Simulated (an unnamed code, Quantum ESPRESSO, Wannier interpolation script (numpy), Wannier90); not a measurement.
**AgI: spin Hall conductivity from Wannier functions**

Aim: the intrinsic spin Hall conductivity of AgI and its change with filling.

Program: the unnamed code. Level of theory: PBE, plane waves, spinors with spin–orbit coupling; Wannier interpolation. Results are calculated unless marked as measured.

Most raw output is cut from this account.

The database entry behind the starting cell differs from later determinations by our own check (about 0.3 % short), so it need not match the best structure at ambient conditions.

## 1. The structure

Symmetry: F-43m, No. 216, cubic system. The conventional cell has a = 6.473 Å, b = 6.473 Å, c = 6.473 Å, α = 90.00°, β = 90.00°, γ = 90.00°. Ag has 4 I at 2.80 Å nearest. Nearest to I lie 4 Ag at 2.80 Å. Farther neighbours and most contacts between anions are not listed.

Coordinates:

```cif
data_structure
_symmetry_space_group_name_H-M 'F-43m'
_symmetry_Int_Tables_number 216
_cell_length_a 6.4730
_cell_length_b 6.4730
_cell_length_c 6.4730
_cell_angle_alpha 90.000
_cell_angle_beta 90.000
_cell_angle_gamma 90.000
_cell_volume 271.22
loop_
_atom_site_label
_atom_site_type_symbol
_atom_site_symmetry_multiplicity
_atom_site_Wyckoff_symbol
_atom_site_fract_x
_atom_site_fract_y
_atom_site_fract_z
_atom_site_occupancy
Ag1 Ag 4 a 0.00000 0.00000 0.00000 1
I1 I 4 d 0.25000 0.25000 0.75000 1
```

The cell is taken from the Crystallography Open Database. 

## 2. Self-consistent run

Without spin–orbit coupling the spin Hall conductivity of a non-magnetic crystal vanishes, so the run uses two-component states. It also sets the energy scale for the windows of the Wannier step. A path through the zone is solved too, as a test for the model.

Contents of input.yaml:

```yaml
crystal:
  lattice:
    - [0.0, 3.2365, 3.2365]
    - [3.2365, 0.0, 3.2365]
    - [3.2365, 3.2365, 0.0]
  atoms:
    - { symbol: Ag, position: [0.0, 0.0, 0.0] }
    - { symbol: I, position: [0.25, 0.25, 0.25] }
kpoints:
  mp_grid: { grid: [6, 6, 6] }
  band_path:
    path:
      - [0.0, 0.0, 0.0]
      - [-0.5, -0.5, 0.0]
      - [-0.375, -0.375, 0.25]
      - [-0.375, 0.0, 0.375]
      - [0.0, 0.0, 0.0]
      - [0.0, 0.0, 0.5]
    npoints: 15
scf:
  occupations: { method: fermi_dirac, width: 0.05 }
  n_extra_bands: 4
  max_iter: 120
hamiltonian:
  xc: pbe
  pseudopotentials: { kind: nc_fr }
magnetization:
  noncollinear: true
  spin_orbit: true
basis:
  ecutwfc: 890.0
output:
  write_bands: true
  eigenvalues: true
checkpoint:
  write: ck
```

The run is started by

```bash
$ dft run input.yaml --threads 2 --pin off --max-ram 6144MiB --backend cpu --events-out ev --progress --plain --runs-dir out
```

Run time: 28 s. Hardware: 2 threads of Arm Neoverse V2, shared host; peak memory 0.68 GiB; 55 s of CPU time.

Read from the output:

```yaml
fermi_energy: 6.587 eV
gap_the_smaller_of_mesh_and_path: 1.111 eV
```

The run, held to time reversal, converged; its Fermi energy lies at 6.59 eV on this program's zero.

The cutoff lies under the one recommended for these potentials, to save time; total energies need not be converged at it.

## 3. Overlaps and projections

The dense sums are done on a tight-binding model made from this coarse mesh. The frozen window covers the Fermi energy, where the model has to be best; the outer window reaches high to give the trial orbitals states to project on.

Trial orbitals: Ag 5s, Ag 4d, I 5s and I 5p (20 spinor functions). The windows are counted from 6.57 eV, midway between the highest filled and the lowest empty state of the run before: outer to 10.0 eV above it, frozen to 0.2 eV.

input.yaml, the sections that differ from step 2:

```yaml
kpoints:
  mp_grid: { grid: [6, 6, 6] }
checkpoint:
  read: ck
  post_process_only: true
output:
  wannier:
    kmesh: [4, 4, 4]
    projections:
      - { species: Ag, l: s, shell: 5 }
      - { species: Ag, l: d, shell: 4 }
      - { species: I, l: s, shell: 5 }
      - { species: I, l: p, shell: 5 }
    seedname: w
    disentanglement: { window: [-7.22, 16.57], frozen_window: [-7.22, 6.77] }
# crystal, scf, hamiltonian, magnetization, basis: as in step 2
```

Elapsed: 25 s, on 2 threads; peak memory 0.66 GiB; 50 s of CPU time.

The run warns that some states missed the solver's threshold; the test on the path below shows whether that reached the model.

The run wrote the overlaps, projections and energies for the next step.

## 4. Sums over the zone

The spin Berry curvature peaks sharply where spin–orbit coupling splits states near the Fermi energy, so the sum is repeated on finer meshes, and a temperature smooths the occupation step.

A script picks the subspace from the projections, lowers the spread by a short descent, and takes spin and orbital operators from the orthonormalised projections. Pairs of states closer than 0.02 eV are damped in the spin and orbital sums (the key broadening serves the optics alone). Meshes are rounded to multiples of the Wannier mesh, and the results are averaged over the point group, which imposes its zeros and equalities. The tops of the windows are set anew from the energies on the Wannier mesh. 

Contents of berry.in:

```
seed = w
model = projections
fermi_energy = 6.56779
temperature = 300
threads = 2
meshes = 28 28 28  56 56 56  84 84 84
reduce_mesh = true
outer_window = -7.22 15.15
frozen_window = -7.22 7.02
subspace_iterations = 15
spread_steps = 150
start = atomic
broadening = 0.05
plane = -0.0 -0.5 -0.5  0 1 0  0 0 1
plane_points = 61
bands_file = bands.tsv
path = 0 0 0  -0.5 -0.5 0  -0.375 -0.375 0.25  -0.375 0 0.375  0 0 0  0 0 0.5
check_window = 1.01
```

The run is started by

```bash
$ python berry.py berry.in
```

The job ended after 19 s (2 threads; peak memory 0.15 GiB).

The model misses the run's bands near the Fermi energy by more than 50 meV r.m.s. or 400 meV, so its sums are not taken as properties.

Numbers from this step:

* least singular value of the projections: 0.4982
* miss along the path near the Fermi energy, r.m.s.: 0.09956 eV
* miss along the path near the Fermi energy, largest: 0.2457 eV

## 5. Results

```json
{
 "Hall conductivities": "none obtained"
}
```

What this shows: No Hall value is taken from this chain: the model missed its limits, as told above.

[Logs and program files are shortened in this print: banners, set-up blocks, solver, clock and traceback lines can be left out without a mark of their own.]

[Logs are printed without paths, hosts, clocks, repeated set-up lines and the standing remarks that a program may print on its own settings, such as how far it seeks lower states.]

[Hosts, paths, dates, database ids (printed as entryN), source tags and the programs' standing remarks are cut or masked in the printed files.]

[Where a cell is said to come from a database of computed structures, the database is the Materials Project.]

[Lattice constants of own cells that a recipe calls measured were typed without a cited source.]

[This study's Quantum ESPRESSO runs used version 7.5.]
